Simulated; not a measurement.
# Zn3SbN3 (Cm): G0W0 against the exchange fraction of its start

How do the start's gap and the G0W0 gap of Zn3SbN3 (Cm) follow the exact-exchange fraction?

Main program and level: unnamed code; G0W0 on a series of starts, plane waves, PAW.

Most raw output is cut from this account.

In doubt: masses and optical values from hybrid runs of this build are listed as unsure, which bears on the screening that GW takes from such a start.

### 1. The structure

It takes space group Cm (No. 8, monoclinic). The conventional cell has a = 6.788 Å, b = 6.566 Å, c = 5.577 Å, α = 90.00°, β = 125.21°, γ = 90.00°. Nearest to Zn lie 3 N at 1.95 to 1.96 Å. Zn has 3 N at 1.97 to 2.00 Å nearest. Sb has 3 N at 2.04 to 2.06 Å nearest. N has 3 Zn at 1.96 to 2.00 Å and 1 Sb at 2.06 Å nearest. N has 3 Zn at 1.95 to 1.97 Å and 1 Sb at 2.04 Å nearest. Farther neighbours and most contacts between anions are not listed.

Coordinates:

```cif
data_structure
_symmetry_space_group_name_H-M 'P 1'
_symmetry_Int_Tables_number 1
_cell_length_a 4.7221
_cell_length_b 4.7221
_cell_length_c 5.5766
_cell_angle_alpha 114.484
_cell_angle_beta 114.484
_cell_angle_gamma 88.101
_cell_volume 101.54
loop_
_atom_site_label
_atom_site_type_symbol
_atom_site_fract_x
_atom_site_fract_y
_atom_site_fract_z
_atom_site_occupancy
Zn1 Zn 0.64266 0.64266 0.11808 1
Zn2 Zn 0.75601 0.31486 0.51983 1
Zn3 Zn 0.31486 0.75601 0.51983 1
Sb4 Sb 0.06051 0.06051 0.00241 1
N5 N 0.41104 0.94206 0.29988 1
N6 N 0.94206 0.41104 0.29988 1
N7 N 0.69872 0.69872 0.81219 1
```

The cell and positions are those that the Materials Project relaxed with its own functionals (PBE, PBE+U or r2SCAN), kept fixed. Spin-orbit coupling is left out unless a step names it.

### 2. Start PBE

G0W0 replaces the xc potential by the self-energy, built once from these orbitals. Only a window of levels is corrected, while the sums run over the empty bands that the input names. This step takes PAW set soft_1 files.

This step: G0W0 on PBE, plane waves, PAW; PAW set soft_1.

Contents of input.yaml:

```yaml
crystal:
  lattice:
    - [3.3938895471, -3.283248115, 0.0]
    - [3.3938895471, 3.283248115, 0.0]
    - [-3.2155964401, 0.0, 4.5561292986]
  atoms:
    - { symbol: Zn, position: [0.64265811, 0.64265811, 0.11808447] }
    - { symbol: Zn, position: [0.75601403, 0.31486041, 0.51982585] }
    - { symbol: Zn, position: [0.31486041, 0.75601403, 0.51982585] }
    - { symbol: Sb, position: [0.06050886, 0.06050886, 0.00241463] }
    - { symbol: "N", position: [0.41103526, 0.94206134, 0.29988336] }
    - { symbol: "N", position: [0.94206134, 0.41103526, 0.29988336] }
    - { symbol: "N", position: [0.698722, 0.698722, 0.81219049] }
kpoints:
  mp_grid: { grid: [4, 4, 4] }
hamiltonian:
  xc: pbe
  pseudopotentials: { kind: paw, paw: { folder: soft_1 } }
scf:
  occupations: { method: fixed }
gw:
  n_empty_bands: 423
  ecut_chi: 150.0
  qp_bands: [v2, c2]
  qp_kpoints: band_edges
  screening: { model: contour_deformation }
```

The run is started by

```sh
dft run input.yaml --threads 2 --pin off --max-ram 92160MiB --backend cuda --events-out ev --progress --plain --runs-dir out --devices 1 --max-vram 13GiB
```

Wall time 53 s (1 × NVIDIA H100 80GB HBM3 (shared by 6 runs) with 2 threads of AMD EPYC 7R13 (Zen 3), shared host); peak memory 2.3 GiB.

This step gave:

```
bands summed                                 : 456
RPA ε∞ on this mesh (eigenvalues)            : 7.182, 8.131, 8.167
plane waves in the screening matrix          : 427
q-points in the mesh                         : 64
G0W0 gap on the mesh                         : 2.140 eV
k of the valence top                         : 0.25, -0.25, 0
k of the conduction bottom                   : 0, 0, 0.25
starting gap on the mesh                     : 1.432 eV
Z at the valence top                         : 0.7401
Z at the conduction bottom                   : 0.7815
least direct G0W0 gap on the computed points : 2.340 eV
```

The gap on the mesh goes from 1.43 eV to 2.14 eV, a correction of +0.71 eV. Between the two edge states, bare exchange in place of the xc potential would open the gap by 7.02 eV, and correlation takes back 6.31 eV.

### 3. Start PBE with 10 % exact exchange

The share of exact exchange in the start is moved, to follow start and result together. These starts are built on PBE, whatever the semilocal base run was.

This step: G0W0 on PBE with a share 0.1 of exact exchange, plane waves, PAW; PAW set soft_1.

Changes to input.yaml since step 2:

```diff
@@ -16,3 +16,3 @@
 hamiltonian:
-  xc: pbe
+  xc: { exchange: pbe, correlation: pbe, exx: { coeff: 0.1 } }
   pseudopotentials: { kind: paw, paw: { folder: soft_1 } }
```

Run time: 2 min. Hardware: 1 × NVIDIA H100 80GB HBM3 (shared by 6 runs) with 2 threads; peak memory 2.6 GiB; 2.6 min of CPU time.

This step gave:

- bands summed: 456
- RPA ε∞ on this mesh (eigenvalues): 5.955, 6.598, 6.600
- plane waves in the screening matrix: 427
- q-points in the mesh: 64
- G0W0 gap on the mesh: 2.418 eV
- k of the valence top: 0.25, -0.25, 0
- k of the conduction bottom: 0, 0, 0.25
- starting gap on the mesh: 2.074 eV
- Z at the valence top: 0.7630
- Z at the conduction bottom: 0.8018
- least direct G0W0 gap on the computed points: 2.615 eV

Against the run with 4×4×4 mesh, 423 empty bands, screening to 150 eV, PAW set soft_1 files on PBE, the gap moves by +0.28 eV, while the start moved by +0.64 eV.

### 4. Start PBE with 15 % exact exchange

This step: G0W0 on PBE with a share 0.15 of exact exchange, plane waves, PAW; PAW set soft_1.

Changes to input.yaml since step 3:

```diff
@@ -16,3 +16,3 @@
 hamiltonian:
-  xc: { exchange: pbe, correlation: pbe, exx: { coeff: 0.1 } }
+  xc: { exchange: pbe, correlation: pbe, exx: { coeff: 0.15 } }
   pseudopotentials: { kind: paw, paw: { folder: soft_1 } }
```

Elapsed: 2.1 min, on 1 × NVIDIA H100 80GB HBM3 (shared by 6 runs) with 2 threads; peak memory 2.5 GiB; 2.8 min of CPU time.

Numbers from this step:

* bands summed: 456
* RPA ε∞ on this mesh (eigenvalues): 5.506, 6.040, 6.050
* plane waves in the screening matrix: 427
* G0W0 gap on the mesh: 2.552 eV
* k of the valence top: 0.25, -0.25, 0
* k of the conduction bottom: 0, 0, 0.25
* starting gap on the mesh: 2.406 eV
* least direct G0W0 gap on the computed points: 2.746 eV

Against the run with 4×4×4 mesh, 423 empty bands, screening to 150 eV, PAW set soft_1 files on PBE with 10 % exact exchange, the gap moves by +0.13 eV, while the start moved by +0.33 eV.

### 5. Start PBE with 35 % exact exchange

This step: G0W0 on PBE with a share 0.35 of exact exchange, plane waves, PAW; PAW set soft_1.

Changes to input.yaml since step 4:

```diff
@@ -16,3 +16,3 @@
 hamiltonian:
-  xc: { exchange: pbe, correlation: pbe, exx: { coeff: 0.15 } }
+  xc: { exchange: pbe, correlation: pbe, exx: { coeff: 0.35 } }
   pseudopotentials: { kind: paw, paw: { folder: soft_1 } }
```

Wall time 2.2 min (1 × NVIDIA H100 80GB HBM3 (shared by 6 runs) with 2 threads); peak memory 2.6 GiB.

This step gave:

```
bands summed                                 : 456
RPA ε∞ on this mesh (eigenvalues)            : 4.287, 4.570, 4.603
plane waves in the screening matrix          : 427
G0W0 gap on the mesh                         : 3.067 eV
k of the valence top                         : 0.25, -0.25, 0
k of the conduction bottom                   : 0, 0, 0.25
starting gap on the mesh                     : 3.783 eV
least direct G0W0 gap on the computed points : 3.244 eV
```

Against the run with 4×4×4 mesh, 423 empty bands, screening to 150 eV, PAW set soft_1 files on PBE with 15 % exact exchange, the gap moves by +0.51 eV, while the start moved by +1.38 eV.

### 6. Start PBE with 50 % exact exchange

This step: G0W0 on PBE with a share 0.5 of exact exchange, plane waves, PAW; PAW set soft_1.

Changes to input.yaml since step 5:

```diff
@@ -16,3 +16,3 @@
 hamiltonian:
-  xc: { exchange: pbe, correlation: pbe, exx: { coeff: 0.35 } }
+  xc: { exchange: pbe, correlation: pbe, exx: { coeff: 0.5 } }
   pseudopotentials: { kind: paw, paw: { folder: soft_1 } }
```

It took 2.6 min on 1 × NVIDIA H100 80GB HBM3 (shared by 6 runs) with 2 threads; peak memory 2.6 GiB; 3.5 min of CPU time.

This step gave:

- bands summed: 456
- RPA ε∞ on this mesh (eigenvalues): 3.714, 3.907, 3.942
- plane waves in the screening matrix: 427
- G0W0 gap on the mesh: 3.435 eV
- k of the valence top: 0.25, -0.25, 0
- k of the conduction bottom: 0, 0, 0.25
- starting gap on the mesh: 4.862 eV
- least direct G0W0 gap on the computed points: 3.598 eV

Against the run with 4×4×4 mesh, 423 empty bands, screening to 150 eV, PAW set soft_1 files on PBE with 35 % exact exchange, the gap moves by +0.37 eV, while the start moved by +1.08 eV.

### 7. Start PBE with 60 % exact exchange

This step: G0W0 on PBE with a share 0.6 of exact exchange, plane waves, PAW; PAW set soft_1.

Changes to input.yaml since step 6:

```diff
@@ -16,3 +16,3 @@
 hamiltonian:
-  xc: { exchange: pbe, correlation: pbe, exx: { coeff: 0.5 } }
+  xc: { exchange: pbe, correlation: pbe, exx: { coeff: 0.6 } }
   pseudopotentials: { kind: paw, paw: { folder: soft_1 } }
```

The job ended after 2.7 min (1 × NVIDIA H100 80GB HBM3 (shared by 6 runs) with 2 threads; peak memory 2.6 GiB).

Numbers from this step:

```yaml
bands_summed: 456
rpa_eps_infinity_on_this_mesh_eigenvalues: 3.423, 3.580, 3.613
plane_waves_in_the_screening_matrix: 427
g0w0_gap_on_the_mesh: 3.671 eV
k_of_the_valence_top: 0.25, -0.25, 0
k_of_the_conduction_bottom: 0, 0, 0.25
starting_gap_on_the_mesh: 5.599 eV
least_direct_g0w0_gap_on_the_computed_points: 3.824 eV
```

Against the run with 4×4×4 mesh, 423 empty bands, screening to 150 eV, PAW set soft_1 files on PBE with 50 % exact exchange, the gap moves by +0.24 eV, while the start moved by +0.74 eV.

### 8. Start Hartree-Fock

This step: G0W0 on Hartree-Fock, plane waves, PAW; PAW set soft_1.

Changes to input.yaml since step 7:

```diff
@@ -16,3 +16,3 @@
 hamiltonian:
-  xc: { exchange: pbe, correlation: pbe, exx: { coeff: 0.6 } }
+  xc: hf
   pseudopotentials: { kind: paw, paw: { folder: soft_1 } }
```

Wall time 2.3 min (1 × NVIDIA H100 80GB HBM3 (shared by 6 runs) with 2 threads); peak memory 2.6 GiB.

This step gave:

```yaml
bands_summed: 456
rpa_eps_infinity_on_this_mesh_eigenvalues: 2.627, 2.708, 2.729
plane_waves_in_the_screening_matrix: 427
g0w0_gap_on_the_mesh: 4.497 eV
k_of_the_valence_top: 0.25, -0.25, 0
k_of_the_conduction_bottom: 0, 0, 0.25
starting_gap_on_the_mesh: 8.821 eV
least_direct_g0w0_gap_on_the_computed_points: 4.608 eV
```

Against the run with 4×4×4 mesh, 423 empty bands, screening to 150 eV, PAW set soft_1 files on PBE with 60 % exact exchange, the gap moves by +0.83 eV, while the start moved by +3.22 eV.

### 9. The series

All with 4×4×4 mesh, 423 empty bands, screening to 150 eV, PAW set soft_1 files. The hybrids mix exact exchange into PBE; the row at zero is PBE, and that at one is Hartree-Fock, without correlation. Times are wall times on 1 × NVIDIA H100 80GB HBM3 (shared by 6 runs) with 2 threads of AMD EPYC 7R13 (Zen 3), shared host, good to a factor of about two.

```csv
exact-exchange fraction,starting gap (eV),G0W0 gap (eV),shift (eV),mean RPA ε∞,time
0,1.43,2.14,+0.71,7.83,53 s
0.1,2.07,2.42,+0.34,6.38,2 min
0.15,2.41,2.55,+0.15,5.87,2.1 min
0.35,3.78,3.07,−0.72,4.49,2.2 min
0.5,4.86,3.43,−1.43,3.85,2.6 min
0.6,5.60,3.67,−1.93,3.54,2.7 min
1,8.82,4.50,−4.32,2.69,2.3 min
```

How the two edges are built up, in eV (the quasiparticle level is the starting level plus Σx plus Σc less Vxc):

```csv
run,edge,start,Σx,Σc,Vxc,Z,QP
PBE,valence top,8.56,-24.69,3.10,-21.01,0.74,7.99
PBE,conduction bottom,9.99,-11.60,-3.21,-14.94,0.78,10.13
Hartree-Fock,valence top,5.32,-20.98,1.65,-20.95,0.88,6.94
Hartree-Fock,conduction bottom,14.21,-8.15,-2.80,-8.18,0.90,11.44
```

For a hybrid start, Vxc holds its share of exact exchange. Where G0W0 reorders the edges (Hartree-Fock), the two states listed lie further apart at the start than the starting gap.

### 10. Outcome

| Property | Result |
| --- | --- |
| PBE | start 1.43 eV, G0W0 2.14 eV |
| PBE with 10 % exact exchange | start 2.07 eV, G0W0 2.42 eV |
| PBE with 15 % exact exchange | start 2.41 eV, G0W0 2.55 eV |
| PBE with 35 % exact exchange | start 3.78 eV, G0W0 3.07 eV |
| PBE with 50 % exact exchange | start 4.86 eV, G0W0 3.43 eV |
| PBE with 60 % exact exchange | start 5.60 eV, G0W0 3.67 eV |
| Hartree-Fock | start 8.82 eV, G0W0 4.50 eV |
| known limits | not at the basis limit; d shell near the gap, gap tends to lie low; no spin-orbit coupling |

What this shows: From 0 to 1 the starting gap changes by +7.39 eV and the G0W0 gap by +2.36 eV, while the mean ε∞ goes from 7.83 to 2.69. The correction changes sign near 0.18, where start and G0W0 agree at about 2.64 eV; one over ε∞ there is 0.18. Bands and cutoff are finite, so the gap is not at the basis limit. The miss can reach some tenths of an eV and take either sign; the mesh is an error of its own. The program warns that the mesh is coarse for exact exchange, which bears on the hybrid start's gap. A d shell, filled or nearly so, lies near the gap. One-shot GW converges very slowly in bands there, not always from below, and on a semilocal start the gap tends to come out low; starts rich in exact exchange can overshoot instead. The many-body steps are scalar-relativistic: spin-orbit coupling is not in them.

[Paths, hosts, dates, memory and timing lines, banners, echoed tables and standing remarks are left out of the program output.]

[Logs are printed without paths, hosts, clocks, repeated set-up lines and the standing remarks that a program may print on its own settings, such as how far it seeks lower states.]

[Runs of the session that timed out or met a known fault of the program may be left out.]

[Cells called generated may have been cut or substituted from an entry of the Crystallography Open Database or the Materials Project.]

[Hosts, paths, dates, database ids (printed as entryN), source tags and the programs' standing remarks are cut or masked in the printed files.]
